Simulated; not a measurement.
# Monolayer NiC2S2N2: surface electronic structure, part 4 of 4

Aim: the bands that angle-resolved photoemission would see on monolayer NiC2S2N2, and the vacuum level.

DFT, PBE, plane-wave PAW, default files, scalar-relativistic.

So far, work function, upper face (eV): step 4 (layer-resolved bands, DOS and potential) 5.29.

**5. Other settings**

This step: DFT, PBE, plane-wave PAW, default files, scalar-relativistic; changed: scf.occupations.method = "tetrahedron".

Some settings are changed to see whether the read-outs move.

input.yaml reads:

```yaml
crystal:
  lattice:
    - [5.5563795281, -1.0e-10, 0.0]
    - [4.377881482, 3.4216234728, 0.0]
    - [0.0, 0.0, 17.989046587]
  atoms:
    - { symbol: S, position: [0.4003878328, 0.4003878325, 0.5847779882] }
    - { symbol: C, position: [0.5551324852, 0.5551324849, 0.5686959488] }
    - { symbol: "N", position: [0.6644441562, 0.664444156, 0.5550941405] }
    - { symbol: Ni, position: [0.8235434774, 0.8235434771, 0.5], spin: 1.0 }
    - { symbol: "N", position: [0.9826427986, 0.9826427983, 0.4449058595] }
    - { symbol: C, position: [0.0919544697, 0.0919544694, 0.4313040512] }
    - { symbol: S, position: [0.246699122, 0.2466991217, 0.4152220118] }
magnetization:
  spin_polarized: true
kpoints:
  mp_grid: { grid: [8, 8, 1] }
scf:
  occupations: { method: tetrahedron }
  n_extra_bands: 9
hamiltonian:
  xc: pbe
  pseudopotentials: { kind: paw }
output:
  forces: true
  write_potential: true
  volumetric_format: []
  dos:
    projected: true
    de: 0.05
    e_range: [-30, 12]
    method: { smearing: { sigma: 0.12, scheme: gaussian } }
```

Command:

```sh
> dft run input.yaml --threads 4 --pin off --max-ram 12288MiB --backend cpu --events-out ev --progress --plain --runs-dir out
```

Numbers of over 12 decimals in the logs are rounded to 6 here.

The log of the run:

```text
Warning: output.forces, output.stress, relax.cell or npt_langevin: where a Kohn–Sham band that disperses or a degenerate level is filled in part under the method tetrahedron, the forces or the stress that this run publishes need not agree with its energy (scf.occupations.method in the input reference, under Limitations); prefer a smearing scheme for the forces or the stress
[...]
Crystal: 7 atoms, lattice volume = 342.005 Å³
Basis set: ecut = 420 eV, 6687 PW (Γ), exchange–correlation on 80×80×250 points (8 copies of the dense FFT grid, shifted against one another)
Bands: 33, of which v1, the nominal top of the filled ones, is band 24 counted from 1 (23 counted from 0)
Symmetry: 4 space group operations
[...]
k-points: 21 of 64
[...]
Starting moments: Σ|m| = 1 μB on 1 of 7 sites
[...]
SCF iter   1: F=—  HF=-8915.575857 eV  |F-HF|=—  |Δ(HF+E_count)|=         —  Δρ=3.62e-2 (↑3.25e-2 ↓3.62e-2)  dr2=1.62e1  dr2_m=1.48e-1  M=1.225 μB ∫|m|=1.244 μB  β_m=0.30  ethr=3.10e-3  ⟨swp⟩=7.2  Hψ=7047  notcnv=0
[...]
SCF iter  10: F=—  HF=-8912.090259 eV  |F-HF|=—  |Δ(HF+E_count)|=   7.20e-3  Δρ=1.45e-4 (↑1.45e-4 ↓7.64e-5)  dr2=1.46e-4  dr2_m=6.81e-6  M=2.000 μB ∫|m|=2.162 μB  β_m=0.30  ethr=5.87e-7  ⟨swp⟩=3.0  Hψ=2611  notcnv=0  defer=150
[...]
spin-set hold released at iteration 10 (site moments contracting): the magnetisation degrees of freedom join the quasi-Newton model from the next iteration; the mixer history was flushed
SCF iter  11: F=—  HF=-8912.094510 eV  |F-HF|=—  |Δ(HF+E_count)|=   4.25e-3  Δρ=5.04e-4 (↑3.84e-5 ↓5.04e-4)  dr2=7.11e-4  dr2_m=2.22e-4  M=2.000 μB ∫|m|=2.164 μB  β_m=0.65  ethr=3.03e-7  ⟨swp⟩=2.9  Hψ=2681  notcnv=0  defer=150
[...]
SCF iter  17: F=-8912.098951 eV  HF=-8912.098951 eV  |F-HF|=3.26e-10  |Δ(HF+E_count)|=   7.94e-8  Δρ=1.93e-6 (↑1.93e-6 ↓1.92e-6)  dr2=1.56e-8  dr2_m=6.90e-9  M=2.000 μB ∫|m|=2.168 μB  ethr=2.08e-10  ⟨swp⟩=12.9  Hψ=10924  notcnv=0
SCF 1 converged in 17 iterations: F = -8912.098951 eV  dr2 = 1.56e-8
[...]
this state was not tested for a lower state beside it, because cold or Methfessel-Paxton smearing, or corrected tetrahedra, fill the levels in a way that the test cannot read (fill_not_monotonic; see scf.lower_state_search)
SCF converged after 17 iterations
Magnetization: 2.0000 μB (25.0000 up, 23.0000 down)
Absolute magnetization: 2.1688 μB (∫|ρ↑−ρ↓|, with the PAW one-centre terms)
[...]
Per-site moments (μB) at R_I (Å): [(0.073960, 0.681219), (-0.00487074, 0.484404), (0.054787, 0.484404), (1.308224, 0.801641), (0.054787, 0.484404), (-0.00487074, 0.484404), (0.073960, 0.681219)]
Free energy (F): -8912.098951 eV
[...]
Internal energy: -8912.098951 eV  (E = F + TS)
E sigma→0 (E₀):  -8912.098951 eV
Fermi energy:    -2.327685 eV
[...]
--- Forces (eV/Å), atoms counted from 1 ---
  atom   1  S     -0.00107039    -0.00036867     0.07741850
  atom   2  C     -0.01434313    -0.00494015     0.05097995
  atom   3  N      0.01016796     0.00350211     0.02557630
  atom   4  Ni     0.00000000     0.00000000     0.00000000
  atom   5  N     -0.01016796    -0.00350211    -0.02557630
  atom   6  C      0.01434313     0.00494015    -0.05097995
  atom   7  S      0.00107039     0.00036867    -0.07741850
  max |Σ_I F_I| component: 1.39e-17 eV/Å
--- Band table (eV; the first three rows and the last of 42) ---
  k-point 0 ↑: bands = [... 20 lower, -4.2592, -4.2516, -4.2318, -2.3621, -2.3324, 1.1756, 1.4920, 1.9853, ... 5 higher]
  k-point 1 ↑: bands = [... 20 lower, -4.2568, -4.0948, -3.8342, -2.6147, -2.3277, 1.2410, 1.6162, 2.1500, ... 5 higher]
  k-point 2 ↑: bands = [... 20 lower, -4.2744, -4.0687, -3.6255, -2.9419, -2.4140, 1.3385, 1.6906, 2.0247, ... 5 higher]
  k-point 20 ↓: bands = [... 20 lower, -3.4025, -3.1841, -2.8899, -1.3138, -1.2577, 1.6725, 1.8694, 2.0851, ... 5 higher]
```

Elapsed: 7.5 s, on 4 threads of AMD EPYC 9R14 (Zen 4), shared host; peak memory 1 GiB.

Numbers from this step:

```yaml
fermi_energy: -2.328 eV
magnetization: 2 μB
site_moments: 0.07396, -0.004871, 0.05479, 1.308, 0.05479, -0.004871, 0.07396 μB
gap_on_the_k_mesh: 0.6387 eV
zero_of_energy: valence-band maximum
ionisation_potential_upper_face: 5.605 eV
upper_vacuum_level_less_the_lowest_empty_level_kohn_sham_affinity: 4.967 eV
ionisation_potential_lower_face: 5.605 eV
```

The DOS has structure finer than the step of the table below, so its rows give means over 1 eV, whole bins alone (the curve runs from -20.3 to 5.12 eV). Peaks (eV: height): total -18.1: 8.04, -14.4: 8.33, -1.9: 6.98, -1.1: 7.17; Ni 3d -3.4: 1.92, -2.0: 4.75, -1.1: 5.16, 0.8: 1.60; S 3p -3.0: 2.26, -2.3: 1.92, -1.8: 1.50, -0.6: 1.80; N 2p -5.6: 2.38, -4.1: 1.99, 3.7: 1.76, 4.1: 1.76; C 2p -14.4: 2.50, -5.6: 2.01, -4.1: 2.54, 4.1: 2.61.

* holds the states left over by the projection beside any projected weight of its own. Table of DOS by E, zero at the valence-band maximum; means over each step; 7 of 10 lines; values in states/eV/cell:

```
E (eV)   total    Ni 3d     S 3p     N 2p     C 2p     S 3s     N 2s
   -19   0.162   4.3e-4  0.00337   0.0145   0.0160  0.00565   0.0684
   -18    3.84   0.0104   0.0663    0.352    0.423    0.110     1.69
   -17  1.3e-5        0        0        0        0        0   5.6e-6
   -16       0        0        0        0        0        0        0
   -15    1.24  0.00257   0.0404  0.00890    0.358    0.648   0.0365
   -14    2.76   0.0144   0.0930  0.00864    0.832     1.48   0.0943
   -13       0        0        0        0        0        0        0
   -12       0        0        0        0        0        0        0
   -11       0        0        0        0        0        0        0
   -10       0        0        0        0        0        0        0
    -9   0.273  0.00968   0.0567   0.0791  0.00789   0.0171   0.0253
    -8    2.31    0.139    0.441    0.726   0.0687    0.274    0.261
    -7    2.09   0.0963    0.629    0.399    0.162    0.381    0.165
    -6    4.30    0.240    0.902     1.49    1.000    0.271    0.230
    -5    3.61    0.231    0.679     1.25     1.10   0.0936    0.158
    -4    3.97    0.384    0.857     1.23     1.39   0.0399  0.00573
    -3    4.12     1.27     1.43     1.04    0.173   0.0745   0.0107
    -2    5.00     2.74     1.41    0.498    0.214   0.0408   0.0121
    -1    4.82     2.88     1.24    0.433    0.158   0.0171   0.0234
     0    1.53    0.541    0.649    0.243   0.0161  0.00695   0.0556
     1    1.78     1.05    0.385    0.193   0.0484   0.0197   0.0440
     2   0.198    0.119   0.0363   0.0195  0.00278  0.00237   0.0105
     3   0.590  0.00718   0.0304    0.185    0.237  0.00510  0.00822
     4    5.63    0.134    0.616     1.58     2.21   0.0331   0.0470
```

Maxima picked by a test of local sharpness, so broad peaks and shoulders can be missing; peaks within 0.45 eV of a curve's cut are left out. Valence peaks, by row:

```
photon energy (eV)  binding energy (eV)  height (% of the maximum within 13 eV)  main shell  its share (%)
              21.2                  5.5                                   99.43        N 2p          48.63
              21.2                  4.1                                     100        C 2p          44.29
              21.2                  3.1                                   68.13        N 2p          50.76
              21.2                 2.25                                   53.21        S 3p           40.5
              21.2                 1.15                                   47.45        S 3p          38.87
              21.2                  0.6                                   46.25        S 3p          45.93
               100                18.15                                    16.2        N 2s          54.62
               100                 14.4                                   12.59        S 3s          53.03
               100                  7.5                                   20.98        N 2p          24.86
               100                  5.5                                   34.16        N 2p          36.41
               100                  4.1                                   32.97        N 2p          31.16
               100                 2.95                                   51.35       Ni 3d          61.29
               100                 1.95                                   92.16       Ni 3d          84.25
               100                 1.05                                     100       Ni 3d          87.69
               250                18.15                                   11.22        N 2s          61.57
               250                 14.4                                   10.11        S 3s          67.83
               250                  7.5                                   14.98       Ni 3d           25.6
               250                  5.5                                   20.09       Ni 3d          36.33
               250                 1.95                                   90.76       Ni 3d           89.7
               250                 1.05                                     100       Ni 3d          91.94
              1487                18.15                                   34.75        N 2s          62.44
              1487                 14.4                                   61.25        S 3s           87.7
              1487                 7.45                                   43.32        S 3s          46.23
              1487                  6.4                                   39.67        S 3s          45.03
              1487                  4.2                                   26.92        S 3p          36.66
              1487                 1.95                                    93.6       Ni 3d          80.17
              1487                 1.05                                     100       Ni 3d          84.73
              8048                 18.1                                   61.87        N 2s          54.88
              8048                 14.4                                   194.1        S 3s          93.63
              8048                 7.45                                     100        S 3s          67.74
              8048                 6.45                                   82.03        S 3s          74.42
              8048                    3                                    38.2        S 3s          42.19
              8048                    2                                   36.55       Ni 3d          39.35
              8048                  1.1                                   31.53       Ni 3d          52.12
```

Spectra as before, but with a recipe of its own (widths, and in some runs the light), which changes peak heights and what is resolved: Gaussian 0.1 eV, Lorentzian 0.2 eV plus 0.08 times the binding energy, linear light, analyser at 0°, emission 30° from the normal, Fermi edge at 20 K; some photon energies differ too.

The free energy moves by 0.0 meV an atom against the base run.

**6. Results**

```
work function : 5.29 eV
```

What this shows: The Fermi level of monolayer NiC2S2N2 lies 5.29 eV below the vacuum. The scalar-relativistic gap is 0.14 eV wider than in the crystal as given, the usual direction, since the bands that disperse along the stacking narrow in few sheets; relaxation of the sheet may add to it. At 1486.7 eV the valence spectrum has its highest listed peaks within 13 eV at 1.4 eV (Ni 3d), 2.2 eV (Ni 3d), 6.7 eV (mixed, S 3s leading) and 7.8 eV (mixed, S 3s leading). The shell named is the one with most of the intensity, cross sections included, not always the one with most states there. In the main run, from 1486.7 eV towards hard X-rays the S 3s share grows by 29 points, as its cross section falls more slowly with photon energy than those of the shells it gains on. The state is magnetic, reached from one typed start. The in-plane lattice is the parent's, not this functional's own, and band edges are sensitive to such strain. Where the gap is narrow, the read-outs count from the Fermi level, which lies inside the gap. The metal moments are parallel here, while many such compounds order antiferromagnetically, which changes gaps and band edges.

[Logs are printed without paths, hosts, clocks, repeated set-up lines and the standing remarks that a program may print on its own settings, such as how far it seeks lower states.]

[Hosts, paths, dates, database ids (printed as entryN), source tags and the programs' standing remarks are cut or masked in the printed files.]

[Maps of the electrostatic potential energy from the program leave out the sawtooth potential of an applied field or a dipole correction, so their vacuum need not be flat; work functions include it.]
